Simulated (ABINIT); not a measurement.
# LiH (Fm-3m): Bethe-Salpeter spectra with ABINIT, part 3 of 3

Aim: follow the lowest exciton of LiH (Fm-3m) as the mesh is refined.

ABINIT 10.8.3; PBE and many-body steps on it, plane waves. Known limits of the many-body steps: not at the basis limit; bindings not settled in the k mesh.

So far. Step 10 (Empty states on the mesh, 10×10×10 mesh, 14 bands): On this mesh the gap is 3.022 eV. Step 11 (k mesh (10×10×10)): The lowest state lies at 4.468 eV, 0.384 eV under the direct gap.

The database entry behind the starting cell differs from later determinations by our own check (the deuteride, about 0.2 % short), so it need not match the best structure at ambient conditions.

## 12. Empty states on the mesh, 12×12×12 mesh, 14 bands

This step: DFT, PBE, plane waves, norm-conserving pseudopotentials.

File run.abi:

```
acell 3*1.0 Angstrom
rprim 
  0.000000000000 2.036750000000 2.036750000000
  2.036750000000 -0.000000000000 2.036750000000
  2.036750000000 2.036750000000 -0.000000000000
ntypat 2
znucl 3 1
natom 2
typat 1 2
xred 
  0.000000000000 0.000000000000 0.000000000000
  0.500000000000 0.500000000000 0.500000000000
pp_dirpath "pseudos"
pseudos "Li.upf, H.upf"
ecut 33
ngkpt 12 12 12
nshiftk 1
shiftk 0 0 0
kptopt 1
chksymbreak 0
iscf -2
irdden 1
istwfk *1
nband 14
nbdbuf 4
tolwfr 1e-09
nstep 60
prtvol 0
indata_prefix "in"
outdata_prefix "out"
tmpdata_prefix "tmp"
```

Started as:

```
OMP_NUM_THREADS=1 mpirun -n 8 abinit run.abi > log
```

Numbers of over 12 decimals in the logs are rounded to 6 here.

Log:

```text
.Version 10.8.3 of ABINIT. v10.8.2 released Aug 2026.

 Symmetries : space group Fm -3 m (#225); Bravais cF (face-center cubic)
[... echo of the input left out ...]
== DATASET  1 ==================================================================
-   mpi_nproc: 8, omp_nthreads: 1 (-1 if OMP is not activated)

--- !DatasetInfo
iteration_state: {dtset: 1, }
dimensions: {natom: 2, nkpt: 72, mband: 14, nsppol: 1, nspinor: 1, nspden: 1, mpw: 1056, }
cutoff_energies: {ecut:  33.0, pawecutdg:  -1.0, }
[...]
kpt#   1, nband= 14, wtk=  0.00058, kpt=  0.0000  0.0000  0.0000 (reduced coord)
  -1.64081   -0.20586    0.55593    0.62682    0.62682    0.62682    0.79790    0.79790
   0.79790    0.85133    1.01308    1.01308    1.01308    1.09460
 prteigrs : prtvol=0 or 1, do not print more k-points.

== END DATASET(S) ==============================================================
================================================================================

 -outvars: echo values of variables after computation  --------
            nband          14
             nkpt          72
          spgroup         225
 [... the other variables as echoed above ...]

 Calculation completed.
```

Wall time 2.3 s (8 MPI ranks of Arm Neoverse V2, shared host); peak memory 0.07 GiB.

This step gave:

```
gap                                                           : 3.022 eV
k of the valence top                                          : 0.5, 0.5, 0
k of the conduction bottom                                    : 0.5, 0.5, 0
least direct gap                                              : 3.022 eV
k points computed                                             : 72
lowest point of the top converged band, above the valence top : 23.51 eV
```

On this mesh the gap is 3.022 eV.

## 13. k mesh (12×12×12)

This step: Bethe-Salpeter equation on PBE with a scissors shift, plane waves, norm-conserving pseudopotentials.

run.abi: that of step 12 with these lines changed.

```diff
@@ -20,10 +20,21 @@
 chksymbreak 0
-iscf -2
+istwfk *1
+occopt 1
+irdwfk 1
+optdriver 99
+bs_calctype 1
+mbpt_sciss 1.830 eV
+bs_loband 1
+nband 3
+bs_exchange_term 1
+bs_coulomb_term 21
+bs_coupling 0
+bs_algorithm 1
+bs_freq_mesh 0 8 0.05 eV
+zcut 0.1 eV
+ecuteps 3
+ecutwfn 16.5
+inclvkb 2
+mdf_epsinf 4.28
 irdden 1
-istwfk *1
-nband 14
-nbdbuf 4
-tolwfr 1e-09
-nstep 60
-prtvol 0
 indata_prefix "in"
```

Log:

```text
.Version 10.8.3 of ABINIT. v10.8.2 released Aug 2026.

 Symmetries : space group Fm -3 m (#225); Bravais cF (face-center cubic)
[... echo of the input left out ...]
== DATASET  1 ==================================================================
-   mpi_nproc: 8, omp_nthreads: 1 (-1 if OMP is not activated)

--- !DatasetInfo
iteration_state: {dtset: 1, }
dimensions: {natom: 2, nkpt: 72, mband: 3, nsppol: 1, nspinor: 1, nspden: 1, mpw: 380, }
cutoff_energies: {ecut:  16.5, pawecutdg:  -1.0, }
[...]
Writing KS-RPA macroscopic dielectric function without local fields to file: out_RPA_NLF_MDF
 Writing GW-RPA macroscopic dielectric function without local fields to file: out_GW_NLF_MDF
 Writing EXC Macroscopic dielectric function to file: out_EXC_MDF

== END DATASET(S) ==============================================================
================================================================================

 -outvars: echo values of variables after computation  --------
           etotal      0.0000000000E+00
            nband           3
             nkpt          72
          spgroup         225
 [... the other variables as echoed above ...]

 Calculation completed.
```

Run time: 2.5 min. Hardware: 8 MPI ranks; peak memory 0.9 GiB.

This step gave:

| Quantity | Value |
| --- | --- |
| direct gap of the transition levels | 4.852 eV |
| transitions in the window | 3456 |
| first strong exciton (over a fiftieth of the strongest listed) | 4.529 eV |
| lowest state | 4.529 eV |
| binding of the lowest state below the direct gap | 0.3229 eV |
| Coulomb term of one mesh cell | 0.3100 eV |

The binding is 1.0 times the screened Coulomb term of one mesh cell (0.31 eV), so it is not shown settled.

The lowest state lies at 4.529 eV, 0.323 eV under the direct gap.

The ε₂ has structure finer than the step of the table below, so its rows give means over 0.25 eV, whole bins alone (the curve runs from 0 to 7.95 eV). Peaks (eV: height): BSE 4.850: 4.99, 5.200: 5.59, 5.900: 7.51, 6.750: 5.31, 7.450: 9.37; no electron-hole interaction 5.150: 4.17, 5.750: 4.67, 6.200: 7.27, 6.500: 4.38, 7.100: 5.48; Kohn-Sham, no shift 3.300: 3.98, 3.950: 4.61, 4.350: 6.95, 5.250: 5.55, 6.100: 8.23, 6.650: 4.45, 7.100: 7.67.

Mean over the three Cartesian directions of q; broadening 0.1 eV; transition window only. Limits: finite bands, cutoff and mesh; exciton not shown settled in the k mesh. The ε₂ by photon energy; means over each step:

| photon energy (eV) | BSE | no electron-hole interaction | Kohn-Sham, no shift |
| --- | --- | --- | --- |
| 0.25 | 0.00271 | 0.00209 | 0.00585 |
| 0.50 | 0.00549 | 0.00421 | 0.0120 |
| 0.75 | 0.00839 | 0.00641 | 0.0186 |
| 1.00 | 0.0115 | 0.00875 | 0.0263 |
| 1.25 | 0.0149 | 0.0113 | 0.0353 |
| 1.50 | 0.0186 | 0.0140 | 0.0468 |
| 1.75 | 0.0230 | 0.0171 | 0.0621 |
| 2.00 | 0.0280 | 0.0206 | 0.0840 |
| 2.25 | 0.0341 | 0.0246 | 0.119 |
| 2.50 | 0.0415 | 0.0295 | 0.189 |
| 2.75 | 0.0510 | 0.0353 | 0.407 |
| 3.00 | 0.0636 | 0.0427 | 1.35 |
| 3.25 | 0.0812 | 0.0523 | 2.84 |
| 3.50 | 0.108 | 0.0652 | 2.48 |
| 3.75 | 0.152 | 0.0838 | 3.44 |
| 4.00 | 0.241 | 0.113 | 3.92 |
| 4.25 | 0.536 | 0.167 | 4.95 |
| 4.50 | 1.91 | 0.304 | 4.60 |
| 4.75 | 3.52 | 1.02 | 3.39 |
| 5.00 | 3.30 | 2.17 | 3.30 |
| 5.25 | 4.65 | 2.85 | 4.33 |
| 5.50 | 4.01 | 3.17 | 2.79 |
| 5.75 | 5.61 | 3.89 | 3.98 |
| 6.00 | 5.08 | 4.10 | 7.47 |
| 6.25 | 3.58 | 5.44 | 5.38 |
| 6.50 | 2.98 | 3.67 | 2.75 |
| 6.75 | 4.29 | 3.19 | 3.61 |
| 7.00 | 3.18 | 4.03 | 6.24 |
| 7.25 | 4.53 | 3.15 | 5.70 |
| 7.50 | 7.91 | 3.39 | 3.56 |
| 7.75 | 4.31 | 6.43 | 2.39 |

The window of bands is narrower than in the first exciton run, so this row is not like for like with it.

## 14. Triplet (no exchange term)

run.abi: that of step 13 with these lines changed.

```diff
@@ -15,3 +15,3 @@
 ecut 33
-ngkpt 12 12 12
+ngkpt 6 6 6
 nshiftk 1
@@ -27,5 +27,5 @@
 bs_loband 1
-nband 3
-bs_exchange_term 1
-bs_coulomb_term 21
+nband 4
+bs_exchange_term 0
+bs_coulomb_term 11
 bs_coupling 0
@@ -37,4 +37,3 @@
 inclvkb 2
-mdf_epsinf 4.28
-irdden 1
+irdscr 1
 indata_prefix "in"
```

Log:

```text
.Version 10.8.3 of ABINIT. v10.8.2 released Aug 2026.

 Symmetries : space group Fm -3 m (#225); Bravais cF (face-center cubic)
[... echo of the input left out ...]
== DATASET  1 ==================================================================
-   mpi_nproc: 8, omp_nthreads: 1 (-1 if OMP is not activated)

--- !DatasetInfo
iteration_state: {dtset: 1, }
dimensions: {natom: 2, nkpt: 16, mband: 4, nsppol: 1, nspinor: 1, nspden: 1, mpw: 375, }
cutoff_energies: {ecut:  16.5, pawecutdg:  -1.0, }
[...]
Writing KS-RPA macroscopic dielectric function without local fields to file: out_RPA_NLF_MDF
 Writing GW-RPA macroscopic dielectric function without local fields to file: out_GW_NLF_MDF
 Writing EXC Macroscopic dielectric function to file: out_EXC_MDF

== END DATASET(S) ==============================================================
================================================================================

 -outvars: echo values of variables after computation  --------
           etotal      0.0000000000E+00
            nband           4
             nkpt          16
          spgroup         225
 [... the other variables as echoed above ...]

 Calculation completed.
```

The job ended after 5 s (8 MPI ranks; peak memory 0.45 GiB).

The lowest triplet lies at 4.194 eV; without spin-orbit coupling triplets are dark, so no spectrum is read.

## 15. Window without empty bands

run.abi: that of step 14 with these lines changed.

```diff
@@ -27,4 +27,4 @@
 bs_loband 1
-nband 4
-bs_exchange_term 0
+nband 2
+bs_exchange_term 1
 bs_coulomb_term 11
@@ -33,3 +33,3 @@
 bs_freq_mesh 0 8 0.05 eV
-zcut 0.1 eV
+zcut 0.15 eV
 ecuteps 3
```

Log:

```text
.Version 10.8.3 of ABINIT. v10.8.2 released Aug 2026.

 Symmetries : space group Fm -3 m (#225); Bravais cF (face-center cubic)
================================================================================
 Values of the parameters that define the memory need of the present run
     intxc =       0    ionmov =       0      iscf =       7    lmnmax =       4
     lnmax =       4     mgfft =      20  mpssoang =       2    mqgrid =    3001
     natom =       2  nloc_mem =       1    nspden =       1   nspinor =       1
    nsppol =       1      nsym =      48    n1xccc =       0    ntypat =       2
    occopt =       1   xclevel =       2
-    mband =           2        mffmem =           1         mkmem =           2
       mpw =         375          nfft =        8000          nkpt =          16
================================================================================
  Rough estimation (10% accuracy) of disk space for files :
================================================================================

--------------------------------------------------------------------------------
------------- Echo of variables that govern the present computation ------------
--------------------------------------------------------------------------------
 -outvars: echo values of preprocessed input variables --------
            acell      1.8897261259E+00  1.8897261259E+00  1.8897261259E+00 Bohr

     bs_algorithm           1
     bs_freq_mesh      0.00000000E+00  2.93994577E-01  1.83746611E-03 Hartree
        bs_loband           1
      chksymbreak           0
             ecut      1.65000000E+01 Hartree
          ecuteps      3.00000000E+00 Hartree
          ecutwfn      1.65000000E+01 Hartree
-          fftalg         312
           irdscr           1
[...]
-  3.00000   3.00000  171031                  znucl, zion, pspdat
12 -101130 1 -1 1944                          pspcod,pspxc,lmax,lloc,mmax
     nproj     2     2
  pspatm : epsatm=    2.74360059
         --- l  ekb(1:nproj) -->
[...]
1   -2.250661   -0.474685
 pspatm: atomic psp has been read  and splines computed

- H Generated using ONCVPSP code by D. R. Hamann
-  1.00000   1.00000  171031                  znucl, zion, pspdat
12 -101130 1 -1 1166                          pspcod,pspxc,lmax,lloc,mmax
     nproj     2     1
  pspatm : epsatm=    0.36186929
         --- l  ekb(1:nproj) -->
             0   -1.701123   -0.534484
             1   -0.503321
 pspatm: atomic psp has been read  and splines computed

   1.24218795E+01                                ecore*ucvol(ha*bohr**3)
--------------------------------------------------------------------------------

 ==== K-mesh for the wavefunctions ====
 Number of points in the irreducible wedge :    16
 Reduced coordinates and weights :

     1)     0.00000000E+00  0.00000000E+00  0.00000000E+00       0.00463
     2)     1.66666667E-01  0.00000000E+00  0.00000000E+00       0.03704
     3)     3.33333333E-01  0.00000000E+00  0.00000000E+00       0.03704
[...]
Together with 48 symmetry operations and time-reversal symmetry
 yields   216 points in the full Brillouin Zone.

 ==== Q-mesh for the screening function ====
 Number of points in the irreducible wedge :    16
 Reduced coordinates and weights :

[...]
15)    -3.33333333E-01  3.33333333E-01  1.66666667E-01       0.11111
    16)    -3.33333333E-01  5.00000000E-01  1.66666667E-01       0.05556

 Together with 48 symmetry operations and time-reversal symmetry
 yields   216 points in the full Brillouin Zone.

--- !ERROR
message: |
    BSp%nbnds cannot be smaller than homo
    while BSp%nbnds = 2 and Dtset%nelect =     4.00

--- !ERROR
message: |
    BSp%nbnds cannot be smaller than homo
    while BSp%nbnds = 2 and Dtset%nelect =     4.00

--- from the log ---
BSp%nbnds cannot be smaller than homo
    while BSp%nbnds = 2 and Dtset%nelect =     4.00
```

Wall time 1.1 s (8 MPI ranks); peak memory 0.06 GiB.

The run stopped with an error after 1.1 s.

The program's words: BSp%nbnds cannot be smaller than homo while BSp%nbnds = 2 and Dtset%nelect =     4.00

The fault put into this input: window without empty bands.

## 16. The runs together

Times are wall times on 8 MPI ranks of Arm Neoverse V2, shared host, good to a factor of about two.

| run | mesh | transitions | broadening (eV) | direct gap (eV) | lowest state (eV) | binding (eV) | mesh cell's term (eV) | tallest peak (eV) | height | time |
| --- | --- | --- | --- | --- | --- | --- | --- | --- | --- | --- |
| excitons | 6×6×6 | 864 | 0.1 | 4.852 | 4.207 | 0.645 | 0.635 | 5.35 | 16.3 | 4.8 s |
| model screening | 6×6×6 | 432 | 0.1 | 4.852 | 4.229 | 0.623 | 0.620 | 5.40 | 15.9 | 1.9 s |
| k mesh (8×8×8) | 8×8×8 | 1024 | 0.1 | 4.852 | 4.377 | 0.475 | 0.465 | 6.90 | 13.4 | 7 s |
| k mesh (10×10×10) | 10×10×10 | 2000 | 0.1 | 4.852 | 4.468 | 0.384 | 0.372 | 7.80 | 8.98 | 35 s |
| k mesh (12×12×12) | 12×12×12 | 3456 | 0.1 | 4.852 | 4.529 | 0.323 | 0.310 | 7.45 | 9.37 | 2.5 min |
| triplet (no exchange term) | 6×6×6 | 864 | 0.1 | 4.852 | 4.194 | 0.658 | 0.635 | - | - | 5 s |

## 17. What came out

```
excitons                   : lowest state 4.207 eV (not settled in the k mesh)
model screening            : lowest state 4.229 eV (not settled in the k mesh)
k mesh (8×8×8)             : lowest state 4.377 eV (not settled in the k mesh)
k mesh (10×10×10)          : lowest state 4.468 eV (not settled in the k mesh)
k mesh (12×12×12)          : lowest state 4.529 eV (not settled in the k mesh)
triplet (no exchange term) : lowest state 4.194 eV (not settled in the k mesh)
```

In words: On the 6×6×6 mesh the lowest exciton lies at 4.207 eV, 0.645 eV below the direct gap; one cell of the mesh carries a screened Coulomb term of 0.63 eV, so this binding is not shown settled. Between the two densest meshes the binding falls by 0.99 of the fall in the mesh cell's term (the screened Coulomb energy of a charge repeated on the supercell that the mesh stands for). The binding is still 1.0 times that term, so the mesh does not resolve the exciton and no limit can be drawn. Model screening, against «excitons (6×6×6)»: the lowest state moves by +0.022 eV (keys changed: nband, bs_coulomb_term, irdscr, mdf_epsinf and irdden). k mesh (8×8×8), against «model screening (6×6×6)»: the lowest state moves by +0.148 eV (keys changed: ngkpt). k mesh (10×10×10), against «k mesh (8×8×8)»: the lowest state moves by +0.091 eV (keys changed: ngkpt). k mesh (12×12×12), against «k mesh (10×10×10)»: the lowest state moves by +0.061 eV (keys changed: ngkpt). Triplet (no exchange term), against «excitons (6×6×6)»: the lowest state moves by −0.013 eV (keys changed: bs_exchange_term). Triplets are dark. Lines within a few meV of each other can be one level split by numerical noise, or distinct levels. Screening is static and electronic alone, and only transitions inside the band window count.

[Paths, hosts, dates, memory and timing lines, banners, echoed tables and standing remarks are left out of the program output.]

[Logs are printed without paths, hosts, clocks, repeated set-up lines and the standing remarks that a program may print on its own settings, such as how far it seeks lower states.]

[Runs of the session that timed out or met a known fault of the program may be left out.]

[Hosts, paths, dates, database ids (printed as entryN), source tags and the programs' standing remarks are cut or masked in the printed files.]

[G0W0 gaps are taken among the corrected bands and points alone; a level outside them can change the order at an edge.]

[Where the unnamed code stands beside ABINIT at settings called matched, ABINIT's density can come from a denser mesh and the files from another edition; pairs whose starting gaps differed by over 0.03 eV were left out, so agreement reads better than it is.]
